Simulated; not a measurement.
# Charge state +1 of Lu_Zn in ZnO (P6_3mc), part 2 of 2

Aim: the structure, spin and electronic states of Lu_Zn in ZnO (P6_3mc) with charge +1. The model is a cell of 72 host atoms with 1 Zn taken out and 1 Lu put in.

Plane-wave PAW DFT, r2SCAN; relaxation and single points of a defect supercell at fixed charge in a uniform background.

So far: Starting point; Geometry, r2SCAN.

## (3) Single point on the relaxed structure

Level of this step: plane-wave PAW DFT, r2SCAN; single point of a charged defect supercell on the structure relaxed with r2SCAN; PAW set soft_1.

Defect states can disperse in a cell of this size, so the energy is taken again at a 2×2×2 shifted mesh, on the relaxed structure. This run also reports how far each state near the gap is spread.

The sampling is now a 2×2×2 shifted mesh.

The input, qp1.point/input.yaml:

```yaml
crystal:
  checkpoint: "../qp1.relax.run"
  host: checkpoint
total_charge: 1
basis:
  ecutwfc: 500
  xc_grid: 2
hamiltonian:
  xc: r2scan
  pseudopotentials: { kind: paw, paw: { folder: soft_1 } }
kpoints:
  mp_grid: { grid: [2, 2, 2], shift: [0.5, 0.5, 0.5] }
scf:
  occupations: { method: fermi_dirac, width: 0.01 }
  max_iter: 100
output:
  forces: true
  eigenvalues: true
  charged_corrections:
    epsilon: [5.3, 5.3, 5.34]
    static_epsilon: [10.07, 10.07, 10.93]
    defect_position: [0.444444, 0.555556, 0.500209]
  eigenstates: { localisation: true }
  populations: true
  band_densities: [{ bands: [v1, v1] }, { bands: [c1, c1] }]
  write_density: true
  write_potential: true
  volumetric_format: npy
checkpoint:
  read: "../qp1.relax.run"
  write: "../qp1.point.run"
  compress: false
  write_wavefunctions: false
  write_every: 100000
```

Started as:

```console
dft run input.yaml --threads 4 --pin off --max-ram 15073MiB --backend cpu --events-out ev --progress --plain --runs-dir out
```

Numbers of over 12 decimals in the logs are rounded to 6 here.

The program printed:

```text
[...]
crystal.checkpoint: the structure is that of <dir>, a `relax` run, at its step 6: its result, under r2scan at a charge of 1 e; 72 atoms read, 0 with a starting moment; crystal.structure_sha256 for this input is
Lu: projections on atomic orbitals take those of the free atom [Kr 4d10] 4f14 5s2 5p6 5d1 6s2, of charge +0.00 (hamiltonian.pseudopotentials.projection_atoms); the dataset's partial waves leave at most 4.6e-5 of an orbital's norm unspanned inside its sphere
[...]
Crystal: 72 atoms, lattice volume = 850.248 Å³
Basis set: ecut = 500 eV, 21561 PW (Γ), exchange–correlation on 144×144×160 points (8 copies of the dense FFT grid, shifted against one another)
Bands: 402, of which v1, the nominal top of the filled ones, is band 330 counted from 1 (329 counted from 0)
Symmetry: 1 space group operations
[...]
k-points: 4 of 8 (time reversal used)
[...]
SCF iter   8: F=-151649.027560 eV  HF=-151649.027560 eV  |F-HF|=1.50e-8  |Δ(HF+E_count)|=   1.22e-8  Δρ=2.01e-6  dr2=2.78e-8  dr2_τ=1.75e-9  ethr=1.52e-11  ⟨swp⟩=11.0  Hψ=12929  notcnv=0
SCF 1 converged in 8 iterations: F = -151649.027560 eV  dr2 = 2.78e-8
[...]
SCF converged after 8 iterations
Free energy (F): -151649.027560 eV
[...]
Internal energy: -151649.027560 eV  (E = F + TS)
E sigma→0 (E₀):  -151649.027560 eV
Fermi energy:    8.223041 eV
[...]
--- Forces (eV/Å), atoms counted from 1 ---
  atom   1  Zn    -0.00928485     0.00178698    -0.00068256
  atom   2  Zn     0.01521474    -0.00911299    -0.00359399
  [... 6 atoms left out ...]
  atom   9  Zn    -0.01386634    -0.00260514    -0.01745354
  [... 1 atom left out ...]
  atom  11  O      0.02895307    -0.00472598     0.00882606
  [... 1 atom left out ...]
  atom  13  Zn    -0.01485443     0.00180687     0.01886795
  [... 16 atoms left out ...]
  atom  30  Zn     0.00282644    -0.00364508     0.02915837
  [... 4 atoms left out ...]
  atom  35  O     -0.01181617     0.00946694    -0.00214817
  atom  36  O     -0.00477306     0.00511724     0.02253285
  [... 1 atom left out ...]
  atom  38  Lu    -0.01458484     0.00813015    -0.01110473
  [... 1 atom left out ...]
  atom  40  O      0.00557816    -0.00261229    -0.02091398
  atom  41  Zn    -0.00411275     0.01136435    -0.02004415
  [... 1 atom left out ...]
  atom  43  O      0.01771918    -0.02261168     0.00801147
  [... 29 atoms left out ...]
  max |Σ_I F_I| component: 1.03e-2 eV/Å
[...]
F Makov-Payne    = n/a  (the rows are of the electrons' constant alone; dft place-levels tells what screens the charge)
[...]
--- Band table (eV) ---
[...]
[... further k-points left out ...]
--- Löwdin populations: 72 sites ---
  site symbol       q [e]
     0     Zn     10.5106
     1     Zn     10.5140
  [... 6 atoms left out ...]
     8     Zn     10.5043
  [... 1 atom left out ...]
    10      O      7.0907
  [... 1 atom left out ...]
    12     Zn     10.5064
  [... 16 atoms left out ...]
    29     Zn     10.5038
  [... 4 atoms left out ...]
    34      O      7.0907
    35      O      7.2820
  [... 1 atom left out ...]
    37     Lu     24.1379
  [... 1 atom left out ...]
    39      O      7.0942
    40     Zn     10.5043
  [... 1 atom left out ...]
    42      O      7.0908
  [... 29 atoms left out ...]
  spilling = 0.008724 (of n_electrons = 660.000000)
--- Band densities, each state counted as filled ---
  window                                       electrons  max residual (eV)  cut levels
  bands: [v1, v1]                               2.000000             3.2e-9           0
  bands: [c1, c1]                               2.000000             9.7e-5           0
```

Run time: 3.5 min. Hardware: 4 threads of Arm Neoverse V2, shared host; peak memory 7.5 GiB; 14 min of CPU time.

Under r2SCAN at a 2×2×2 shifted mesh the largest force component on this structure is 0.03 eV/Å.

From eigenstates.tsv, first k-point; energies on the run's zero. The participation number counts the atoms that a state is spread over, of 72; bands count from 0.

```csv
spin,band,energy (eV),occupation,participation,largest share on,share
both,324,6.753,2.00,51.3,O4,0.04
both,325,6.817,2.00,54.5,O15,0.04
both,326,6.828,2.00,51.3,O60,0.04
both,327,6.838,2.00,52.7,O44,0.04
both,328,6.970,2.00,55.9,O55,0.03
both,329,7.046,2.00,52.3,O55,0.04
both,330,9.873,0.00,71.1,O3,0.02
both,331,10.741,0.00,59.0,Zn22,0.03
both,332,10.762,0.00,59.3,Zn13,0.02
both,333,11.037,0.00,70.2,O64,0.02
both,334,11.657,0.00,57.1,O3,0.03
```

Under r2SCAN at the first k-point of a 2×2×2 shifted mesh, the highest filled state is spread over 52 of 72 atoms, and the lowest empty one, 2.83 eV above it, is spread over 71 of 72 atoms.

Löwdin populations of the atoms near the centre, and their excess over far atoms of the same element, which can also hold differences between inequivalent host sites (the log counts sites from 0):

```csv
atom,distance from the centre (Å),electrons,excess
Lu38,0.04,24.138,-
O40,2.06,7.094,-0.217
O11,2.09,7.091,-0.220
O35,2.09,7.091,-0.220
O43,2.09,7.091,-0.220
O36,3.12,7.282,-0.029
Zn13,3.29,10.506,-0.008
Zn9,3.29,10.504,-0.010
```

Smooth density of the highest filled band in the ac plane at fractional y = 0.556, through the centre, with atoms of Zn and O and Lu within 0.45 Å of it.

Values in units of 1e-2 Å⁻³, 13 rows by 16 columns, each cell a mean:
```
0.1 1.4 1.0 0.1 0.4 0.2 0.3 0.6 0.1 0.3 0.3 0.2 1.8 0.5 0.3 0.5
0.1 0.0 0.0 0.0 0.1 0.1 0.0 0.0 0.0 0.1 0.1 0.0 0.0 0.0 0.1 0.2
0.0 0.0 0.0 0.0 0.0 0.0 0.0 0.0 0.0 0.0 0.0 0.0 0.0 0.0 0.0 0.0
0.2 1.1 1.1 0.1 0.0 0.0 0.4 0.7 0.2 0.0 0.0 0.4 1.4 0.7 0.0 0.0
0.1 0.6 0.6 0.1 0.0 0.0 0.2 0.2 0.1 0.0 0.0 0.3 0.8 0.4 0.0 0.0
0.0 0.1 0.1 0.0 0.0 0.0 0.0 0.0 0.0 0.0 0.0 0.0 0.1 0.0 0.0 0.0
0.0 1.2 0.6 0.0 0.0 0.0 0.0 0.1 0.0 0.0 0.0 0.1 1.4 0.4 0.0 0.1
0.0 0.0 0.0 0.0 0.0 0.0 0.0 0.0 0.0 0.0 0.0 0.0 0.0 0.0 0.1 0.1
0.0 0.0 0.0 0.0 0.0 0.0 0.0 0.0 0.0 0.0 0.0 0.0 0.0 0.0 0.0 0.0
0.1 0.2 0.3 0.1 0.1 0.1 0.3 0.4 0.2 0.0 0.1 0.2 0.2 0.3 0.1 0.1
0.5 3.2 2.7 0.3 0.0 0.1 1.4 2.2 0.6 0.0 0.1 1.1 3.6 2.0 0.1 0.0
0.1 0.1 0.1 0.0 0.0 0.0 0.0 0.0 0.0 0.0 0.0 0.1 0.1 0.1 0.0 0.0
0.1 3.4 2.4 0.1 0.1 0.0 1.2 3.1 0.3 0.0 0.0 0.5 4.5 1.1 0.1 0.1
```
Columns run along a (9.7 Å), rows up along c (10.4 Å). Atoms in or near the plane, at fractional coordinates: Zn at (0.11, 0.00), O at (0.11, 0.19), Zn at (0.11, 0.50), O at (0.11, 0.69), Zn at (0.44, 0.01), O at (0.44, 0.20), Lu at (0.44, 0.50), O at (0.44, 0.70), Zn at (0.78, 0.00), O at (0.78, 0.19), Zn at (0.78, 0.50), O at (0.78, 0.69).

Smooth density of the lowest empty band in the ac plane at fractional y = 0.556, through the centre, with atoms of Zn and O and Lu within 0.45 Å of it.

Values in units of 1e-2 Å⁻³, 13 rows by 16 columns, each cell a mean:
```
0.1 0.2 0.2 0.1 0.1 0.1 0.2 0.2 0.1 0.1 0.1 0.1 0.2 0.2 0.1 0.1
0.2 0.3 0.3 0.2 0.1 0.1 0.2 0.2 0.2 0.1 0.1 0.2 0.3 0.2 0.1 0.1
0.2 0.1 0.1 0.2 0.3 0.2 0.1 0.1 0.1 0.3 0.3 0.2 0.1 0.1 0.3 0.3
0.1 1.5 1.4 0.1 0.3 0.1 0.9 1.9 0.2 0.2 0.2 0.4 2.0 0.6 0.2 0.3
0.1 1.0 0.9 0.1 0.2 0.1 0.3 0.5 0.1 0.2 0.2 0.3 1.3 0.4 0.2 0.2
0.2 0.1 0.2 0.3 0.3 0.2 0.1 0.1 0.1 0.2 0.3 0.2 0.1 0.2 0.3 0.3
0.1 0.3 0.2 0.2 0.1 0.1 0.3 0.6 0.1 0.1 0.1 0.2 0.4 0.2 0.1 0.1
0.1 0.2 0.2 0.1 0.1 0.1 0.1 0.1 0.1 0.1 0.1 0.2 0.2 0.2 0.1 0.1
0.2 0.2 0.2 0.2 0.2 0.2 0.2 0.1 0.2 0.2 0.2 0.2 0.2 0.2 0.2 0.2
0.1 0.4 0.3 0.2 0.3 0.2 0.3 0.7 0.2 0.3 0.3 0.1 0.5 0.2 0.2 0.3
0.1 1.9 1.6 0.1 0.2 0.1 1.1 2.3 0.3 0.2 0.2 0.4 2.5 0.8 0.1 0.2
0.1 0.2 0.2 0.2 0.2 0.2 0.1 0.1 0.2 0.2 0.2 0.1 0.2 0.1 0.2 0.2
0.2 0.3 0.3 0.2 0.2 0.2 0.2 0.4 0.2 0.2 0.2 0.2 0.4 0.2 0.2 0.2
```
Columns run along a (9.7 Å), rows up along c (10.4 Å). Atoms in or near the plane, at fractional coordinates: Zn at (0.11, 0.00), O at (0.11, 0.19), Zn at (0.11, 0.50), O at (0.11, 0.69), Zn at (0.44, 0.01), O at (0.44, 0.20), Lu at (0.44, 0.50), O at (0.44, 0.70), Zn at (0.78, 0.00), O at (0.78, 0.19), Zn at (0.78, 0.50), O at (0.78, 0.69).

Valence density in the ac plane at fractional y = 0.556, through the centre, with atoms of Zn and O and Lu within 0.45 Å of it. It is the smooth field of the valence electrons, not physical close to the nuclei.

Values in e/Å³, 13 rows by 16 columns, each cell a mean:
```
 0  6  4  0  0  0  2  5  1  0  0  1  7  2  0  0
 0  0  0  0  0  0  0  0  0  0  0  0  0  0  0  0
 0  0  0  0  0  0  0  0  0  0  0  0  0  0  0  0
 1  4  3  1  0  0  3  5  1  0  0  1  4  2  0  0
 0  3  2  0  0  0  1  3  1  0  0  1  3  1  0  0
 0  3  2  0  0  0  3  5  1  0  0  0  3  1  0  0
 1 16  8  0  0  1 12 26  4  0  0  1 18  6  0  0
 0  1  0  0  0  0  1  3  1  0  0  0  1  0  0  0
 0  0  0  0  0  0  0  0  0  0  0  0  0  0  0  0
 0  1  1  0  0  0  1  2  1  0  0  0  1  1  0  0
 1  5  4  1  0  0  3  5  1  0  0  1  6  3  0  0
 0  1  1  0  0  0  1  1  0  0  0  0  1  1  0  0
 1 11  8  0  0  0  6 16  1  0  0  1 15  4  0  0
```
Columns run along a (9.7 Å), rows up along c (10.4 Å). Atoms in or near the plane, at fractional coordinates: Zn at (0.11, 0.00), O at (0.11, 0.19), Zn at (0.11, 0.50), O at (0.11, 0.69), Zn at (0.44, 0.01), O at (0.44, 0.20), Lu at (0.44, 0.50), O at (0.44, 0.70), Zn at (0.78, 0.00), O at (0.78, 0.19), Zn at (0.78, 0.50), O at (0.78, 0.69).

From the caveats of place-levels on the r2SCAN run of this state at a 2×2×2 shifted mesh, each cut to its opening words:

- charge +1: it parts from the run at its places by a charge that spreads by about 3.7 Å along one vector (1.5 Å or more is wide), by its potential at epsilon [5.3, 5.3, [...]
- charge +1: its displacements don't fall off away from the defect: farther atoms stand 0.018 Å off the host's places

## (4) Results

```
charge                                                                 : +1
total moment                                                           : none, the run has no spin polarisation
energy gained in the first finished relaxation of this state as set up : 1.97 eV, from the randomly displaced start
largest displacement from the ideal sites                              : 0.12 Å
neighbours of Lu38                                                     : O 2.08, O 2.08, O 2.08, O 2.10, O 3.08, Zn 3.26, Zn 3.26, Zn 3.27, Zn 3.29, Zn 3.29, Zn 3.30, Zn 3.30, Zn 3.30, Zn 3.30 Å
move of Lu38 off its site                                              : 0.04 Å
highest filled state at the first k-point                              : spread over 52 of 72 atoms
lowest empty state at the first k-point                                : 2.83 eV above it, spread over 71 of 72 atoms
```

At charge +1 the cell relaxes by 1.97 eV from its start (a figure that depends in part on that start) in its first finished relaxation; after the last one (r2SCAN) atoms stand up to 0.12 Å from the ideal sites; at the first k-point the highest filled state is spread over 52 of 72 atoms and the lowest empty one lies 2.83 eV above it. place-levels (r2SCAN) holds charge +1 at 0 μB, and puts (+1/0) at 1.25 eV (with band filling) above the valence top, with a gap of 1.23 eV. The energy fell by 1.965 eV from the randomly displaced start; against the sites as typed, O35 ends farthest off, by 0.12 Å, once the mean shift is taken out. Against a neutral run at the same places, place-levels reads the difference in charge as wide (3.73 Å where it is widest against the cell, wide from 1.46 Å); the carrier so read can be that of either run. Keep in mind: r2SCAN makes the gap too small and tends to spread out bound carriers; spin–orbit coupling, which can matter with heavy atoms, is left out.

[Logs are printed without paths, hosts, clocks, repeated set-up lines and the standing remarks that a program may print on its own settings, such as how far it seeks lower states.]

[Hosts, paths, dates, database ids (printed as entryN), source tags and the programs' standing remarks are cut or masked in the printed files.]

[A defect's name tells the site on which it was built; relaxed atoms can leave that site.]

[For some hosts the program warned that the k-mesh of the response run may be too coarse for force constants and the static dielectric constant; such warnings are not shown here.]
